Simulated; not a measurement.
# PbS (Galena): the HSE06 gap against the k mesh of the hybrid

Aim: see how gap, energy and time of PbS (Galena) follow the k mesh of the hybrid.

Program: an electronic-structure code. Level of theory: DFT, HSE06, plane waves, PAW; PAW set soft_1. Results are calculated unless marked as measured.

Most raw output is cut from this account.

The database entry behind the starting cell differs from later determinations by our own check (about 0.1 % short), so it need not match the best structure at ambient conditions.

## (1) Starting point

Symmetry: Fm-3m, No. 225, cubic system. Conventional cell: a = 5.931 Å, b = 5.931 Å, c = 5.931 Å, α = 90.00°, β = 90.00°, γ = 90.00°. Nearest to Pb lie 6 S at 2.97 Å. Nearest to S lie 6 Pb at 2.97 Å. Farther neighbours and most contacts between anions are not listed.

The cell and positions come from the Crystallography Open Database and are kept as given unless a step says otherwise. Spin-orbit coupling is left out unless a step names it.

## (2) k mesh of the hybrid: 2×2×2

Contents of input.yaml:

```yaml
crystal:
  lattice:
    - [0.0, 2.96575, 2.96575]
    - [2.96575, 0.0, 2.96575]
    - [2.96575, 2.96575, 0.0]
  atoms:
    - { symbol: Pb, position: [0.0, 0.0, 0.0] }
    - { symbol: S, position: [0.5, 0.5, 0.5] }
kpoints:
  mp_grid: { grid: [2, 2, 2] }
  band_path:
    path:
      - [0.0, 0.0, 0.0]
      - [0.5, 0.0, 0.5]
      - [0.625, 0.25, 0.625]
      - [0.375, 0.375, 0.75]
      - [0.5, 0.5, 0.5]
      - [0.5, 0.25, 0.75]
    npoints: 1
hamiltonian:
  xc: hse06
  pseudopotentials: { kind: paw, paw: { folder: soft_1 } }
scf:
  occupations: { method: fixed }
  n_extra_bands: 4
output:
  eigenvalues: true
```

Launch:

```sh
$ dft run input.yaml --threads 24 --pin off --max-ram 82944MiB --backend cuda --events-out ev --progress --plain --runs-dir out --devices 1 --max-vram 78GiB
```

Wall time 2.8 s (1 × NVIDIA GB200 (shared by 2 runs) with 24 threads of Arm Neoverse V2, shared host); peak memory 1.1 GiB; 6.6 s of CPU time.

Numbers from this step:

```
gap                     : 0.8146 eV
valence top at          : L
conduction bottom at    : L
least direct gap        : 0.8146 eV
exact-exchange fraction : 0.25
```

The gap is direct, at (0.500, 0.500, 0.500).

## (3) k mesh of the hybrid: 4×4×4

Edit input.yaml of step 2 so:

```diff
@@ -9,3 +9,3 @@
 kpoints:
-  mp_grid: { grid: [2, 2, 2] }
+  mp_grid: { grid: [4, 4, 4] }
   band_path:
```

Elapsed: 4 s, on 1 × NVIDIA GB200 (shared by 2 runs) with 24 threads; peak memory 1.2 GiB.

This step gave:

* gap: 0.8031 eV
* valence top at: L
* conduction bottom at: L
* least direct gap: 0.8031 eV

The gap is 0.803 eV, −0.012 eV from the run before at this level.

## (4) k mesh of the hybrid: 6×6×6

Edit input.yaml of step 3 so:

```diff
@@ -9,3 +9,3 @@
 kpoints:
-  mp_grid: { grid: [4, 4, 4] }
+  mp_grid: { grid: [6, 6, 6] }
   band_path:
```

Run time: 4.5 s. Hardware: 1 × NVIDIA GB200 (shared by 2 runs) with 24 threads; peak memory 1.3 GiB.

Numbers from this step:

```yaml
gap: 0.7948 eV
valence_top_at: L
conduction_bottom_at: L
least_direct_gap: 0.7948 eV
```

The gap is 0.795 eV, −0.008 eV from the run before at this level.

## (5) The series

Differences are against the last row; a negative gap means that bands overlap, and a run with a band path holds that path's time. Times are wall times on 1 × NVIDIA GB200 (shared by 2 runs) with 24 threads of Arm Neoverse V2, shared host, good to a factor of about two.

| k mesh of the hybrid | gap (eV) | direct gap (eV) | gap error (eV) | energy error (meV/atom) | irreducible k | time |
| --- | --- | --- | --- | --- | --- | --- |
| 2×2×2 | 0.815 | 0.815 | +0.020 | +654.5 | 3 | 2.8 s |
| 4×4×4 | 0.803 | 0.803 | +0.008 | +7.2 | 8 | 4 s |
| 6×6×6 | 0.795 | 0.795 | +0.000 | +0.0 | 16 | 4.5 s |

## (6) What came out

```json
{
  "2×2×2": "0.815 eV",
  "4×4×4": "0.803 eV",
  "6×6×6": "0.795 eV"
}
```

The gap holds to 0.02 eV from 2×2×2 on, the cheapest setting tried. At 2×2×2 the gap is off by +0.020 eV and the energy by +655 meV/atom. The gap is read over the mesh and added points near the edges, so meshes differ mainly through the density and, for a hybrid, the exchange operator.

[Paths, hosts, dates, memory and timing lines, banners, echoed tables and standing remarks are left out of the program output.]

[Logs are printed without paths, hosts, clocks, repeated set-up lines and the standing remarks that a program may print on its own settings, such as how far it seeks lower states.]

[Runs of the session that timed out or met a known fault of the program may be left out.]

[Cells called generated may have been cut or substituted from an entry of the Crystallography Open Database or the Materials Project.]

[Hosts, paths, dates, database ids (printed as entryN), source tags and the programs' standing remarks are cut or masked in the printed files.]
